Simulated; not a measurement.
**Formation energy and levels of the substitutional impurity Co_Al in Al2O3 (R-3c)**

Wanted: the transition levels of a substitutional impurity in Al2O3 (R-3c), from a cell of 80 host atoms with 1 Al taken out and 1 Co put in.

Main program and level: unnamed code; place-levels on PBEsol runs: charge-transition levels and formation energies with image-charge correction and potential alignment at the atomic sites; PAW set soft_1.

Experimental background.

For Al2O3, alpha (corundum) (high-purity reference sample), “Multi-petahertz electron interference in Cr:Al2O3 solid-state material” (2018, pmc:5906618) quotes earlier work: band gap (optical band gap of host from absorption) 8.7 eV [literature value quoted for a high-purity sample; optical absorption edge, temperature …].

In doubt: warnings of the run leave room for a lower electronic state (in some of the runs), so energies may not be the lowest and differences between runs may mislead.

## (1) Starting point

The cell holds 80 atoms: 31 Al, 1 Co and 48 O. Cell: a = 10.278 Å, b = 10.278 Å, c = 10.278 Å, α = 55.3°, β = 55.3°, γ = 55.3°. It derives from Al2O3 (space group R-3c). Nearest the centre at fractional (0.426, 0.426, 0.426): Co2 at 0.00 Å, O49 at 1.86 Å, O20 at 1.86 Å, O26 at 1.86 Å, O47 at 1.97 Å, O25 at 1.97 Å, O18 at 1.97 Å, Al1 at 2.66 Å.

Known beforehand: the electronic dielectric constant, (3.29, 3.29, 3.26), and the static one, (9.66, 9.66, 11.75), from a response run on this crystal (DFPT, PBEsol) at that run's own cell.

The cell's shortest repeat is 9.5 Å.

## (2) The runs of each charge state

A transition level is the Fermi level at which two charge states cost the same, so each charge needs its own total energy, at its own relaxed structure.

Random displacements of about 0.05 Å break the site symmetry at the start, so that the relaxation can reach a distorted minimum if there is one. Forces are taken at one point at (¼, ¼, ¼). The cell holds 2 electrons more than the neutral one, with a uniform background that keeps it neutral on the whole.

The sampling was tested on the host first: at the k-points planned (1x1x1 shifted 0.25 0.25 0.25) its energy lies 0.004 eV an atom from the dense-mesh value, under the bound of 0.02 eV set for this test; that bounds the host's error, not the defect's.

One of the inputs; charge, spin and start change from state to state.

Input file qm2.relax_smeared/input.yaml:

```yaml
crystal:
  lattice:
    - [4.77330533, 2.75586912, 8.67524507]
    - [-4.77330533, 2.75586912, 8.67524507]
    - [0.0, -5.51173823, 8.67524507]
  atoms:
    - { symbol: Al, position: [0.3239766, 0.3239766, 0.3239766] }
    - { symbol: Co, position: [0.4260234, 0.4260234, 0.4260234] }
[... 8 atom lines left out ...]
    - { symbol: Al, position: [0.3239766, 0.3239766, 0.8239766] }
[... 4 atom lines left out ...]
    - { symbol: O, position: [0.47208415, 0.125, 0.77791585] }
[... 1 atom line left out ...]
    - { symbol: O, position: [0.375, 0.22208415, 0.52791585] }
[... 1 atom line left out ...]
    - { symbol: O, position: [0.27791585, 0.47208415, 0.625] }
    - { symbol: Al, position: [0.3239766, 0.8239766, 0.3239766] }
[... 3 atom lines left out ...]
    - { symbol: O, position: [0.22208415, 0.52791585, 0.375] }
    - { symbol: O, position: [0.47208415, 0.625, 0.27791585] }
[... 2 atom lines left out ...]
    - { symbol: O, position: [0.125, 0.77791585, 0.47208415] }
[... 3 atom lines left out ...]
    - { symbol: Al, position: [0.0739766, 0.5739766, 0.5739766] }
[... 4 atom lines left out ...]
    - { symbol: O, position: [0.375, 0.72208415, 0.52791585] }
[... 2 atom lines left out ...]
    - { symbol: Al, position: [0.8239766, 0.3239766, 0.3239766] }
[... 5 atom lines left out ...]
    - { symbol: O, position: [0.52791585, 0.375, 0.22208415] }
[... 1 atom line left out ...]
    - { symbol: O, position: [0.625, 0.27791585, 0.47208415] }
    - { symbol: O, position: [0.77791585, 0.47208415, 0.125] }
[... 2 atom lines left out ...]
    - { symbol: Al, position: [0.5739766, 0.0739766, 0.5739766] }
[... 3 atom lines left out ...]
    - { symbol: O, position: [0.52791585, 0.375, 0.72208415] }
[... 5 atom lines left out ...]
    - { symbol: Al, position: [0.5739766, 0.5739766, 0.0739766] }
[... 1 atom line left out ...]
    - { symbol: O, position: [0.72208415, 0.52791585, 0.375] }
[... 14 atom lines left out ...]
    - { symbol: O, position: [0.77791585, 0.97208415, 0.625] }
  host:
    repeats: [2, 2, 2]
    atoms:
      - { symbol: Al, position: [0.6479532, 0.6479532, 0.6479532] }
      - { symbol: Al, position: [0.8520468, 0.8520468, 0.8520468] }
      # ... 8 more atoms of the perfect host
total_charge: -2
basis:
  ecutwfc: 420
  xc_grid: 2
hamiltonian:
  xc: pbesol
  pseudopotentials: { kind: paw, paw: { folder: soft_1 }, xc_functional: pbe }
kpoints:
  mp_grid: { grid: [1, 1, 1], shift: [0.25, 0.25, 0.25] }
scf:
  occupations: { method: fermi_dirac, width: 0.01 }
  max_iter: 100
output:
  forces: true
  charged_corrections:
    epsilon: [3.29, 3.29, 3.26]
    static_epsilon: [9.66, 9.66, 11.75]
    defect_position: [0.426023, 0.426023, 0.426023]
relax:
  f_tol: 0.02
  max_steps: 80
  random_displacement: { amplitude: 0.05, seed: 4284 }
checkpoint:
  write: "../qm2.relax_smeared.run"
  compress: false
  write_wavefunctions: true
  write_every: 100000
```

Launch:

```
> dft run input.yaml --threads 4 --pin off --max-ram 15073MiB --backend cpu --events-out ev --progress --plain --runs-dir out
```

The relaxed structure is kept and the sampling changed to a 2×2×2 shifted mesh.

The run of this state that the levels use, under PBEsol:

Input file qm2.point/input.yaml:

```yaml
crystal:
  checkpoint: "../qm2.relax_smeared.run"
  host: checkpoint
total_charge: -2
basis:
  ecutwfc: 420
  xc_grid: 2
hamiltonian:
  xc: pbesol
  pseudopotentials: { kind: paw, paw: { folder: soft_1 }, xc_functional: pbe }
kpoints:
  mp_grid: { grid: [2, 2, 2], shift: [0.5, 0.5, 0.5] }
scf:
  occupations: { method: fermi_dirac, width: 0.01 }
  max_iter: 100
output:
  forces: true
  eigenvalues: true
  charged_corrections:
    epsilon: [3.29, 3.29, 3.26]
    static_epsilon: [9.66, 9.66, 11.75]
    defect_position: [0.426023, 0.426023, 0.426023]
  eigenstates: { localisation: true }
  populations: true
checkpoint:
  read: "../qm2.relax_smeared.run"
  write: "../qm2.point.run"
  compress: false
  write_wavefunctions: false
  write_every: 100000
```

Relaxations under PBEsol at one point at (¼, ¼, ¼); times on 4 threads of Arm Neoverse V1, shared host:

| charge | moment (μB) | occupations | outcome | steps | largest displacement against the far atoms (Å) | time |
| --- | --- | --- | --- | --- | --- | --- |
| −2 | 0 | fixed | not converged | - | - | 49 s |
| −2 | 0 | fermi-dirac | converged | 8 | 0.18 | 3.2 min |
| −2 | 2 | fixed | converged | 7 | 0.19 | 4.1 min |
| −1 | 1 | fixed | converged | 8 | 0.14 | 9.2 min |
| −1 | 3 | fixed | converged | 6 | 0.14 | 2.1 min |
| 0 | 0 | fixed | converged | 5 | 0.10 | 52 s |
| 0 | 4 | fixed | converged | 14 | 0.09 | 6.4 min |
| 0 | 2 | fixed | converged | 9 | 0.07 | 4 min |
| +1 | 1 | fixed | converged | 5 | 0.08 | 2.2 min |
| +1 | 5 | fixed | converged | 5 | 0.07 | 1.9 min |
| +1 | 3 | fixed | converged | 9 | 0.10 | 3.1 min |

Single points under PBEsol at a 2×2×2 shifted mesh; times on 4 threads of Arm Neoverse V1, shared host:

| charge | moment (μB) | occupations | outcome | time |
| --- | --- | --- | --- | --- |
| −2 | 0 | fermi-dirac | converged | 41 s |
| −2 | 2 | fermi-dirac | converged | 2.4 min |
| −1 | 1 | fermi-dirac | converged | 28 min |
| −1 | 3 | fermi-dirac | converged | 2.8 min |
| 0 | 0 | fermi-dirac | converged | 80 s |
| 0 | 4 | fermi-dirac | converged | 2.9 min |
| 0 | 2 | fermi-dirac | converged | 3 min |
| +1 | 1 | fermi-dirac | converged | 3.1 min |
| +1 | 5 | fermi-dirac | converged | 2.6 min |
| +1 | 3 | fermi-dirac | converged | 2.7 min |

Distances (Å) from Co2 to the nearest atoms after relaxation with PBEsol:

| charge | moment (μB) | 1. | 2. | 3. | 4. | 5. | 6. |
| --- | --- | --- | --- | --- | --- | --- | --- |
| −2 | 0 | O 2.01 | O 2.01 | O 2.01 | O 2.17 | O 2.17 | O 2.17 |
| −2 | 2 | O 2.02 | O 2.02 | O 2.02 | O 2.16 | O 2.16 | O 2.16 |
| −1 | 1 | O 1.92 | O 1.95 | O 1.99 | O 2.01 | O 2.05 | O 2.07 |
| −1 | 3 | O 1.96 | O 1.96 | O 1.96 | O 2.13 | O 2.13 | O 2.13 |
| 0 | 0 | O 1.92 | O 1.92 | O 1.92 | O 1.92 | O 1.92 | O 1.92 |
| 0 | 4 | O 1.86 | O 1.92 | O 1.94 | O 2.06 | O 2.08 | O 2.08 |
| 0 | 2 | O 1.90 | O 1.92 | O 1.93 | O 1.94 | O 2.01 | O 2.04 |
| +1 | 1 | O 1.86 | O 1.86 | O 1.86 | O 1.91 | O 1.91 | O 1.91 |
| +1 | 5 | O 1.84 | O 1.84 | O 1.84 | O 2.07 | O 2.07 | O 2.07 |
| +1 | 3 | O 1.84 | O 1.87 | O 1.88 | O 1.93 | O 1.95 | O 2.08 |

## (3) Levels against the band edges, PBEsol

A charged cell interacts with its images and the background, and its potential has another zero than the host's. place-levels removes the first by a point-charge model, screened by the static dielectric constant since the ions have relaxed around the charge, and the second by comparing potentials at atoms far from the defect.

The host is a run of the defect-free crystal in the same cutoffs, grids and k-points, so that basis and sampling errors cancel in part in the differences. The host is run in a cell of 10 atoms on a matching mesh. Its band edges are searched through the zone by a band path, so the gap is smaller than, or equal to, that on the mesh. Chemical potentials are energies per atom of Al (fcc) and Co (hcp), run with the same functional and cutoff.

Input file levels.point.yaml:

```yaml
host:
  run: host.point.run
states: [qm2.point.run, qm2_M2.point.run, qm1_M1.point.run, qm1_M3.point.run, q0.point.run, q0_M4.point.run, q0_M2.point.run, qp1_M1.point.run, qp1_M5.point.run, qp1_M3.point.run]
geometry_from:
  qm2.point.run: qm2.relax_smeared.run
  qm2_M2.point.run: qm2_M2.relax.run
  qm1_M1.point.run: qm1_M1.relax.run
  qm1_M3.point.run: qm1_M3.relax.run
  q0.point.run: q0.relax.run
  q0_M4.point.run: q0_M4.relax.run
  q0_M2.point.run: q0_M2.relax.run
  qp1_M1.point.run: qp1_M1.relax.run
  qp1_M5.point.run: qp1_M5.relax.run
  qp1_M3.point.run: qp1_M3.relax.run
  host.point.run: host.relax.run
chemical_potentials:
  Al:
    energy: -524.554572
    dataset: <sha256 of the dataset>
  Co:
    energy: -5092.998312
    dataset: <sha256 of the dataset>
epsilon: [3.29, 3.29, 3.26]
static_epsilon: [9.66, 9.66, 11.75]
vertical:
  - { from: qm2.point.run, to: qm2.point_neutral.run }
  - { from: qm2_M2.point.run, to: qm2_M2.point_neutral.run }
  - { from: qm1_M1.point.run, to: qm1_M1.point_neutral.run }
  - { from: qm1_M3.point.run, to: qm1_M3.point_neutral.run }
  - { from: qp1_M1.point.run, to: qp1_M1.point_neutral.run }
  - { from: qp1_M5.point.run, to: qp1_M5.point_neutral.run }
  - { from: qp1_M3.point.run, to: qp1_M3.point_neutral.run }
```

Launch:

```
> dft place-levels levels.point.yaml -- --threads 4 --pin off --max-ram 15073MiB
```

Numbers of over 12 decimals in the logs are rounded to 6 here.

The log of the run:

```text
[... repeated set-up lines and file paths are left out, and long positions are rounded to six places ...]
(+1/0) 0.811 eV above the valence edge, 5.227 eV under the conduction edge
(0/-1) 3.462 eV above the valence edge, 2.576 eV under the conduction edge
(-1/-2) 5.160 eV above the valence edge, 0.878 eV under the conduction edge
formation energy of charge +1: +4.551 eV with the Fermi level at the valence edge
formation energy of charge 0: +5.362 eV with the Fermi level at the valence edge
formation energy of charge -1: +8.824 eV with the Fermi level at the valence edge
formation energy of charge -2: +13.984 eV with the Fermi level at the valence edge
vertical -2 to 0: no energy, since no alignment is typed
  the change from vertical[0].from (qm2.point.run) to vertical[0].to (qm2.point_neutral.run): by its potential at epsilon [3.29, 3.29, 3.26] it stands at 0.428 0.428 0.429, with an rms radius of about 2.0 Å (1.1 1.1 1.1 Å across the planes of the cell's [...]
vertical -2 to 0: no energy, since no alignment is typed
  the change from vertical[1].from (qm2_M2.point.run) to vertical[1].to (qm2_M2.point_neutral.run): by its potential at epsilon [3.29, 3.29, 3.26] it stands at 0.428 0.427 0.428, with an rms radius of about 2.0 Å (1.2 1.2 1.2 Å across the planes of the cell's [...]
vertical -1 to 0: no energy, since no alignment is typed
  the change from vertical[2].from (qm1_M1.point.run) to vertical[2].to (qm1_M1.point_neutral.run): by its potential at epsilon [3.29, 3.29, 3.26] it stands at 0.422 0.425 0.421, with an rms radius of about 2.0 Å (1.0 1.1 1.4 Å across the planes of the cell's [...]
vertical -1 to 0: no energy, since no alignment is typed
[...]
of states[6] (q0_M2.point.run): its moments are held at its close (magnetization.spin_locking), by a field of 0.018 eV a Bohr magneton, and its energy and levels are of the state that this holds: a run that lets them go can end lower; [...]
  of states[2] (qm1_M1.point.run): of the run under geometry_from: negative_dielectric_reading; of the run under geometry_from: earlier_solves_read_negative
  of states[0] (qm2.point.run): it parts from the run that its charge is read beside by 2 carriers, of which the mean alone is read, by its potential at epsilon [3.29, 3.29, 3.26], taken for that of held ions (one typed too small widens it): that is narrow, [...]
  vertical[0].from (qm2.point.run): levels filled in part (TS 0.027 eV): its energy is of no whole electron's
  of vertical[0].from (qm2.point.run): of the run under geometry_from: minimisation_begun; [...]
  of vertical[1].from (qm2_M2.point.run): it parts from the run that its charge is read beside by 2 carriers, of which the mean alone is read, by its potential at epsilon [3.29, 3.29, 3.26], taken for that of held ions (one typed too small widens it): that is [...]
  of vertical[2].from (qm1_M1.point.run): of the run under geometry_from: negative_dielectric_reading; of the run under geometry_from: earlier_solves_read_negative
  of vertical[3].from (qm1_M3.point.run): it parts from the run at its places by a charge that spreads by about 1.4 Å along one vector (1.4 Å or more is wide), by its potential at epsilon [3.29, 3.29, 3.26], taken for that of held ions (one typed too small [...]
  of vertical[5].from (qp1_M5.point.run): its moments are held at its close (magnetization.spin_locking), by a field of 0.018 eV a Bohr magneton, and its energy and levels are of the state that this holds: a run that lets them go can end lower; [...]
  of vertical[6].from (qp1_M3.point.run): its moments are held at its close (magnetization.spin_locking), by a field of 0.175 eV a Bohr magneton, and its energy and levels are of the state that this holds: a run that lets them go can end lower; [...]
```

It took 1.4 s on 4 threads of Arm Neoverse V1, shared host.

Levels between the charges placed, in eV above the valence top:

|  | gap (eV) | (+1/0) | (0/−1) | (−1/−2) |
| --- | --- | --- | --- | --- |
| PBEsol | 6.04 | 0.81 | 3.46 | 5.16 |

Corrections by state:

| charge | moment (μB) | image terms and alignment (eV) | band filling (eV) | ε used | over the lowest of its charge, as the program ranks them, band filling apart (eV) |
| --- | --- | --- | --- | --- | --- |
| +1 | 1.0 | 0.324 | - | principal values (9.66, 9.66, 11.75) | 0.000 |
| 0 | 0.0 | 0.000 | - | - | 0.000 |
| −1 | 3.0 | 0.115 | - | principal values (9.66, 9.66, 11.75) | 0.000 |
| −2 | 2.0 | 0.741 | - | principal values (9.66, 9.66, 11.75) | 0.000 |
| +1 | 3.0 | 0.329 | - | principal values (9.66, 9.66, 11.75) | 0.945 |
| +1 | 5.0 | 0.332 | - | principal values (9.66, 9.66, 11.75) | 1.404 |
| 0 | 2.0 | 0.000 | - | - | 0.910 |
| 0 | 4.0 | 0.000 | - | - | 1.231 |
| −1 | 1.0 | 0.129 | - | principal values (9.66, 9.66, 11.75) | 0.206 |
| −2 | 0.0 | 0.745 | - | principal values (9.66, 9.66, 11.75) | 1.277 |

The charged structures listed were also run neutral, and place-levels reads from each pair, by the potential or the spins, how wide the charge is by which they differ; that can be the carrier of either run.

| charge | rms radius (Å) | spread where it is widest against the cell (Å) | wide from (Å) | reading |
| --- | --- | --- | --- | --- |
| +1 | 2.0 | 1.18 | 1.36 | narrow |
| −1 | 2.5 | 1.43 | 1.36 | wide |
| −2 | 2.0 | 1.16 | 1.36 | narrow |

The neutral runs of these pairs need not share the spin of the lowest neutral state, and very wide values only mean spread over the cell.

From the program's caveats on the states, each cut to its opening words:

- charge −1 (3 μB): it parts from the run at its places by a charge that spreads by about 1.4 Å along one vector (1.4 Å or more is wide), by its potential at epsilon [3.29, 3.29, [...]
- charge −2 (2 μB), −2: it parts from the run that its charge is read beside by 2 carriers, of which the mean alone is read, by its potential at epsilon [3.29, 3.29, 3.26], taken for [...]
- charge +1 (3 μB): its moments are held at its close (magnetization.spin_locking), by a field of 0.175 eV a Bohr magneton, and its energy and levels are of the state that this [...]
- charge +1 (5 μB), 0 (2 μB): its moments are held at its close (magnetization.spin_locking), by a field of 0.018 eV a Bohr magneton, and its energy and levels are of the state that this [...]

Chemical potentials of the elements' reference phases, run alike. Formation energies (elemental references), with the Fermi level at the valence top and at the conduction bottom (gap 6.04 eV):

| charge | at valence top (eV) | at conduction bottom (eV) | correction included (eV) |
| --- | --- | --- | --- |
| +1 | 4.55 | 10.59 | 0.32 |
| 0 | 5.36 | 5.36 | 0.00 |
| −1 | 8.82 | 2.79 | 0.11 |
| −2 | 13.98 | 1.91 | 0.74 |

```csv
Fermi level (eV),lowest formation energy (eV)
0.00,4.55
0.55,5.10
1.10,5.36
1.65,5.36
2.19,5.36
2.74,5.36
3.30,5.36
3.84,4.98
4.39,4.43
4.94,3.88
5.49,3.00
6.04,1.91
```

## (4) Results

```
gap of the host                                                             : 6.04 eV (PBEsol)
level (plus 1/0)                                                            : 0.81 eV above the valence top
level (0/minus 1)                                                           : 3.46 eV above the valence top
level (minus 1/minus 2)                                                     : 5.16 eV above the valence top
lowest of the charges placed, just above the valence top (0.02 eV)          : +1
lowest of the charges placed, just below the conduction bottom (0.02 eV)    : −2
lowest formation energy at mid-gap of the charges run, elemental references : 5.36 eV
```

**Reading.** Of the charges placed (−2, −1, 0 and +1), the lowest changes at 0.81 eV (+1/0), 3.46 eV (0/−1) and 5.16 eV (−1/−2) above the valence top, in a gap of 6.04 eV. Charges above +1 and below −2 were not placed, so these runs say nothing of levels that involve them. States placed: +1 at 1 μB, 3 μB and 5 μB; 0 at 0 μB, 2 μB and 4 μB; −1 at 3 μB and 1 μB; −2 at 2 μB and 0 μB. Other spin states or structures, where not listed, weren't placed. Co is taken at its element; compounds, which aren't counted here, bound the chemical potentials and would shift these formation energies. What this leaves open: PBEsol makes the gap too small and tends to spread out bound carriers; where a gas molecule sets a chemical potential or the host's formation energy, its binding is uncorrected; force components of up to 0.10 eV/Å remain in a run at the final settings.

Comparison with the measured values:

| quantity | measured | PBEsol |
| --- | --- | --- |
| band gap (least gap of the host; the measured gap is an optical one, which needn't be the least gap) (eV) | 8.7 | 6.04 (-2.66 eV) |

Measured values from pmc:5906618 (2018).

Verdict: The band gap is off by -2.66 eV. Local and semilocal functionals usually give gaps below the measured ones. An optical gap can lie under the band gap by the exciton's binding. Zero-point and thermal motion shift the measured gap.

[Logs are printed without paths, hosts, clocks, repeated set-up lines and the standing remarks that a program may print on its own settings, such as how far it seeks lower states.]

[Hosts, paths, dates, database ids (printed as entryN), source tags and the programs' standing remarks are cut or masked in the printed files.]

[Where a table of states has a column of steps, it counts the stored structures, which are thinned; the runs took as many ionic steps or more.]

[A defect's name tells the site on which it was built; relaxed atoms can leave that site.]

[For some hosts the program warned that the k-mesh of the response run may be too coarse for force constants and the static dielectric constant; such warnings are not shown here.]
